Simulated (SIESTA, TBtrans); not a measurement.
## Transport through 1,2-ethanedithiolate between adatoms on two Au(111) faces, 3 x 3 cell, first of a series

The experiment to be met: the medium class of break-junction conductances of alkanedithiols on gold decays with β = 0.94 ± 0.05 per methylene group (Charge transport in single Au|alkanedithiol|Au junctions (2008), arXiv 0802.2407). Aim: the trend of the conductance over a series that starts from 1,2-ethanedithiolate between adatoms on two Au(111) faces, 3 x 3 cell. The current runs along the third cell vector; the first and last atoms are layers of the leads.

Main program and level: SIESTA 5.4.2 and TBtrans 5.4.2; PBE, numerical atomic orbitals (DZP, SZP on the leads), PseudoDojo norm-conserving files converted to PSML; Green functions with half-infinite leads, in the first sound run; inputs show where later runs differ.

## (1) The structure

The cell holds 82 atoms: 74 Au, 2 S, 4 H and 2 C. Its edges and angles: a = 8.846 Å, b = 8.846 Å, c = 28.529 Å, α = 90.0°, β = 90.0°, γ = 60.0°. Regions: left electrode layer, 27 atoms (27 Au); scattering region, 28 atoms (20 Au, 2 S, 4 H and 2 C); right electrode layer, 27 atoms (27 Au). The structure's axis is c.

Coordinates:

```cif
data_structure
_symmetry_space_group_name_H-M 'P 1'
_symmetry_Int_Tables_number 1
_cell_length_a 8.8459
_cell_length_b 8.8459
_cell_length_c 28.5287
_cell_angle_alpha 90.000
_cell_angle_beta 90.000
_cell_angle_gamma 60.000
_cell_volume 1933.29
loop_
_atom_site_label
_atom_site_type_symbol
_atom_site_fract_x
_atom_site_fract_y
_atom_site_fract_z
_atom_site_occupancy
Au1 Au 0.00000 0.00000 0.04220 1
Au2 Au 0.00000 0.33333 0.04220 1
Au3 Au 0.00000 0.66667 0.04220 1
Au4 Au 0.33333 0.00000 0.04220 1
Au5 Au 0.33333 0.33333 0.04220 1
Au6 Au 0.33333 0.66667 0.04220 1
Au7 Au 0.66667 0.00000 0.04220 1
Au8 Au 0.66667 0.33333 0.04220 1
Au9 Au 0.66667 0.66667 0.04220 1
Au10 Au 0.11111 0.11111 0.12659 1
Au11 Au 0.11111 0.44444 0.12659 1
Au12 Au 0.11111 0.77778 0.12659 1
Au13 Au 0.44444 0.11111 0.12659 1
Au14 Au 0.44444 0.44444 0.12659 1
Au15 Au 0.44444 0.77778 0.12659 1
Au16 Au 0.77778 0.11111 0.12659 1
Au17 Au 0.77778 0.44444 0.12659 1
Au18 Au 0.77778 0.77778 0.12659 1
Au19 Au 0.22222 0.22222 0.21098 1
Au20 Au 0.22222 0.55556 0.21098 1
Au21 Au 0.22222 0.88889 0.21098 1
Au22 Au 0.55556 0.22222 0.21098 1
Au23 Au 0.55556 0.55556 0.21098 1
Au24 Au 0.55556 0.88889 0.21098 1
Au25 Au 0.88889 0.22222 0.21098 1
Au26 Au 0.88889 0.55556 0.21098 1
Au27 Au 0.88889 0.88889 0.21098 1
Au28 Au 0.33333 0.33333 0.28693 1
S29 S 0.17136 0.35471 0.35439 1
H30 H 0.44769 0.40617 0.39686 1
H31 H 0.41047 0.14149 0.40009 1
C32 C 0.30112 0.27219 0.40755 1
C33 C 0.36555 0.39448 0.42367 1
H34 H 0.25620 0.52517 0.43113 1
H35 H 0.21897 0.26050 0.43436 1
S36 S 0.49531 0.31195 0.47682 1
Au37 Au 0.33333 0.33333 0.54429 1
Au38 Au 0.11111 0.11111 0.62024 1
Au39 Au 0.11111 0.44444 0.62024 1
Au40 Au 0.11111 0.77778 0.62024 1
Au41 Au 0.44444 0.11111 0.62024 1
Au42 Au 0.44444 0.44444 0.62024 1
Au43 Au 0.44444 0.77778 0.62024 1
Au44 Au 0.77778 0.11111 0.62024 1
Au45 Au 0.77778 0.44444 0.62024 1
Au46 Au 0.77778 0.77778 0.62024 1
Au47 Au 0.22222 0.22222 0.70463 1
Au48 Au 0.22222 0.55556 0.70463 1
Au49 Au 0.22222 0.88889 0.70463 1
Au50 Au 0.55556 0.22222 0.70463 1
Au51 Au 0.55556 0.55556 0.70463 1
Au52 Au 0.55556 0.88889 0.70463 1
Au53 Au 0.88889 0.22222 0.70463 1
Au54 Au 0.88889 0.55556 0.70463 1
Au55 Au 0.88889 0.88889 0.70463 1
Au56 Au 0.00000 0.00000 0.78902 1
Au57 Au 0.00000 0.33333 0.78902 1
Au58 Au 0.00000 0.66667 0.78902 1
Au59 Au 0.33333 0.00000 0.78902 1
Au60 Au 0.33333 0.33333 0.78902 1
Au61 Au 0.33333 0.66667 0.78902 1
Au62 Au 0.66667 0.00000 0.78902 1
Au63 Au 0.66667 0.33333 0.78902 1
Au64 Au 0.66667 0.66667 0.78902 1
Au65 Au 0.11111 0.11111 0.87341 1
Au66 Au 0.11111 0.44444 0.87341 1
Au67 Au 0.11111 0.77778 0.87341 1
Au68 Au 0.44444 0.11111 0.87341 1
Au69 Au 0.44444 0.44444 0.87341 1
Au70 Au 0.44444 0.77778 0.87341 1
Au71 Au 0.77778 0.11111 0.87341 1
Au72 Au 0.77778 0.44444 0.87341 1
Au73 Au 0.77778 0.77778 0.87341 1
Au74 Au 0.22222 0.22222 0.95780 1
Au75 Au 0.22222 0.55556 0.95780 1
Au76 Au 0.22222 0.88889 0.95780 1
Au77 Au 0.55556 0.22222 0.95780 1
Au78 Au 0.55556 0.55556 0.95780 1
Au79 Au 0.55556 0.88889 0.95780 1
Au80 Au 0.88889 0.22222 0.95780 1
Au81 Au 0.88889 0.55556 0.95780 1
Au82 Au 0.88889 0.88889 0.95780 1
```

## (2) The electrode

The half-infinite leads enter through self-energies, which come from the Hamiltonian of one bulk principal layer. This run also gives the lead's Fermi level, to which the junction is matched.

ELEC.fdf

```
SystemLabel ELEC
NumberOfAtoms 27
NumberOfSpecies 4
%block ChemicalSpeciesLabel
  1 79 Au
  2 16 S
  3 1 H
  4 6 C
%endblock ChemicalSpeciesLabel
LatticeConstant 1.0 Ang
%block LatticeVectors
  8.845906 0.000000 0.000000
  4.422953 7.660779 0.000000
  0.000000 0.000000 7.222652
%endblock LatticeVectors
AtomicCoordinatesFormat Ang
%block AtomicCoordinatesAndAtomicSpecies
  0.000000 0.000000 1.203775 1
  1.474318 2.553593 1.203775 1
  2.948635 5.107186 1.203775 1
  2.948635 0.000000 1.203775 1
  4.422953 2.553593 1.203775 1
  5.897271 5.107186 1.203775 1
  5.897271 0.000000 1.203775 1
  7.371588 2.553593 1.203775 1
  8.845906 5.107186 1.203775 1
  1.474318 0.851198 3.611326 1
  2.948635 3.404791 3.611326 1
  4.422953 5.958384 3.611326 1
  4.422953 0.851198 3.611326 1
  5.897271 3.404791 3.611326 1
  7.371588 5.958384 3.611326 1
  7.371588 0.851198 3.611326 1
  8.845906 3.404791 3.611326 1
  10.320223 5.958384 3.611326 1
  2.948635 1.702395 6.018877 1
  4.422953 4.255988 6.018877 1
  5.897271 6.809581 6.018877 1
  5.897271 1.702395 6.018877 1
  7.371588 4.255988 6.018877 1
  8.845906 6.809581 6.018877 1
  8.845906 1.702395 6.018877 1
  10.320223 4.255988 6.018877 1
  11.794541 6.809581 6.018877 1
%endblock AtomicCoordinatesAndAtomicSpecies
XC.Functional GGA
XC.Authors PBE
PAO.BasisSize DZP
PAO.EnergyShift 0.01 Ry
PAO.SplitNorm 0.15
Mesh.Cutoff 300 Ry
ElectronicTemperature 300 K
Spin non-polarized
MaxSCFIterations 200
SCF.MustConverge true
SCF.DM.Tolerance 0.0001
SCF.H.Tolerance 0.001 eV
SCF.Mixer.Method Pulay
SCF.Mixer.Weight 0.05
SCF.Mixer.History 10
WriteMullikenPop 1
%block PAO.BasisSizes
  Au SZP
%endblock PAO.BasisSizes
%block kgrid.MonkhorstPack
  4 0 0 0.0
  0 4 0 0.0
  0 0 14 0.0
%endblock kgrid.MonkhorstPack
Diag.ParallelOverK true
TS.HS.Save true
TS.DE.Save true
```

On the command line:

```console
$ OMP_NUM_THREADS=1 mpirun -n 8 siesta ELEC.fdf > s0.lead.out
```

The program printed:

```text
[set-up: chosen lines alone; mixer, timer, moment and ruler lines and repeats of a warning are left out throughout]
                           *  WELCOME TO SIESTA  *
reinit: Reading from file ELEC.fdf
reinit: System Label: ELEC
Semicore shell(s) with  8 electrons included in the valence for Au
%block PAO.Basis                 # Define Basis set
# WARNING: This information might be incomplete!
Au                    5                    # Species label, number of l-shells
 n=5   0   1                         # n, l, Nzeta
   2.437
   1.000
 n=6   0   1                         # n, l, Nzeta
   6.130
   1.000
 n=5   1   1                         # n, l, Nzeta
   2.867
   1.000
 n=6   1   1                         # n, l, Nzeta
   6.130
   1.000
 n=5   2   1                         # n, l, Nzeta
   4.668
   1.000
S                     2                    # Species label, number of l-shells
 n=3   0   2                         # n, l, Nzeta
   4.449      3.085
   1.000      1.000
 n=3   1   2 P   1                   # n, l, Nzeta, Polarization, NzetaPol
   5.501      3.851
   1.000      1.000
H                     1                    # Species label, number of l-shells
 n=1   0   2 P   1                   # n, l, Nzeta, Polarization, NzetaPol
   5.233      3.529
   1.000      1.000
C                     2                    # Species label, number of l-shells
 n=2   0   2                         # n, l, Nzeta
   4.484      3.048
   1.000      1.000
 n=2   1   2 P   1                   # n, l, Nzeta, Polarization, NzetaPol
   5.436      3.692
   1.000      1.000
%endblock PAO.Basis
siesta: System type = bulk
initatomlists: Number of atoms, orbitals, and projectors:     27   351   675
redata: Spin configuration                          = none
redata: Mesh Cutoff                                 =   300.0000 Ry
redata: Max. number of SCF Iter                     =      200
Total number of electrons:   513.000000
siesta: k-grid: Number of k-points = 124
Attempting to read DM from file... Failed...
InitMesh: MESH = 80 x 80 x 80 = 512000
InitMesh: Mesh cutoff (required, used) =   300.000   301.395 Ry
[...]
iscf     Eharris(eV)        E_KS(eV)     FreeEng(eV)     dDmax    Ef(eV) dHmax(eV)
   scf:    1  -108772.915080  -108799.090424  -108799.135051  0.650392  0.747844  9.307955
   scf:    2  -108811.321723  -108805.261930  -108805.305933  0.013012  0.534540  8.534990
   scf:    3  -108856.224776  -108837.145332  -108837.162608  0.133346 -1.462137  0.081514
   scf:    4  -108837.079736  -108837.116611  -108837.133730  0.003379 -1.516342  0.166145
   scf:    5  -108837.171410  -108837.149587  -108837.167488  0.004017 -1.531061  0.020021
   scf:    6  -108837.139323  -108837.145418  -108837.163491  0.001643 -1.520263  0.072631
   scf:    7  -108837.152718  -108837.149563  -108837.167436  0.001183 -1.525768  0.013930
   scf:    8  -108837.149671  -108837.149618  -108837.167474  0.000076 -1.523349  0.016463
   scf:    9  -108837.149823  -108837.149726  -108837.167563  0.000122 -1.525041  0.008259
   scf:   10  -108837.149803  -108837.149768  -108837.167591  0.000100 -1.526235  0.001809
mix: Pulay -- inversion failed, > SVD [rank/size] 3 / 9
   scf:   11  -108837.149772  -108837.149770  -108837.167593  0.000029 -1.526548  0.000104
SCF Convergence by DM+H criterion
max |DM_out - DM_in|         :     0.0000289728
max |H_out - H_in|      (eV) :     0.0001043291
SCF cycle converged after 11 iterations
[...]
siesta: E_KS(eV) =          -108837.1498
[...]
Max    0.006503    constrained
[...]
siesta: Final energy (eV):
siesta:  Band Struct. =  -16987.882760
siesta:       Kinetic =   31080.324131
siesta:       Hartree =   19875.090838
siesta:         Edftu =       0.000000
siesta:       Eso     =       0.000000
siesta:    Ext. field =       0.000000
siesta:         Exch. =  -17991.183985
siesta:         Corr. =   -1112.932795
siesta:     Bulk bias =       0.000000
siesta:   Exch.-corr. =  -19104.116780
siesta:  Ion-electron =  -74118.890488
siesta:       Ion-ion =  -66569.557471
siesta:       Ekinion =       0.000000
siesta: D3 dispersion =       0.000000
siesta:         Total = -108837.149770
siesta:         Fermi =      -1.526548
[...]
WARNING: BASIS_ENTHALPY and BASIS_HARRIS_ENTHALPY files are deprecated. They will be removed in future releases.
[...]
Mulliken Atomic Populations:
Atom #   charge [q] valence [e]  Species
     1    -0.000031   19.000031  Au
     2     0.000016   18.999984  Au
     3     0.000016   18.999984  Au
     4     0.000016   18.999984  Au
     5    -0.000019   19.000019  Au
     6     0.000016   18.999984  Au
     7     0.000016   18.999984  Au
     8     0.000016   18.999984  Au
     9    -0.000039   19.000039  Au
    10    -0.000008   19.000008  Au
    11     0.000003   18.999997  Au
    12    -0.000008   19.000008  Au
    13     0.000004   18.999996  Au
    14     0.000003   18.999997  Au
    15     0.000002   18.999998  Au
    16    -0.000008   19.000008  Au
    17     0.000002   18.999998  Au
    18     0.000002   18.999998  Au
    19    -0.000005   19.000005  Au
    20    -0.000005   19.000005  Au
    21     0.000001   18.999999  Au
    22    -0.000005   19.000005  Au
    23     0.000005   18.999995  Au
    24     0.000005   18.999995  Au
    25     0.000001   18.999999  Au
    26     0.000005   18.999995  Au
    27     0.000001   18.999999  Au
--------------------
 Total    -0.000000
[...]
Job completed
Job completed
```

The job ended after 75 s (8 MPI ranks of Arm Neoverse N1, shared host; peak memory 1.7 GiB).

Numbers from this step:

```
free energy                                    : -108837.1676 eV
Fermi energy                                   : -1.527 eV
orbitals                                       : 351
largest coupling past the next principal layer : 0 eV
```

SIESTA lists orbital radii in bohr. The longest on the lead's atoms, 6.13 bohr, is 3.24 Å, so two such orbitals overlap up to 6.49 Å; the nearest atoms of layers two apart are 9.78 Å apart. The projectors of the pseudopotentials let the Hamiltonian reach a little farther than the overlap.

The open system couples each principal layer to its neighbours alone. The stored Hamiltonian has no element past the next layer.

[end of part 1 of 4]

[Logs are printed without paths, hosts, clocks, repeated set-up lines and the standing remarks that a program may print on its own settings, such as how far it seeks lower states.]

[Hosts, paths, dates, database ids (printed as entryN), source tags and the programs' standing remarks are cut or masked in the printed files.]

[The hand estimate by Mott's formula is printed only where it lies within 25 % of the full integral.]
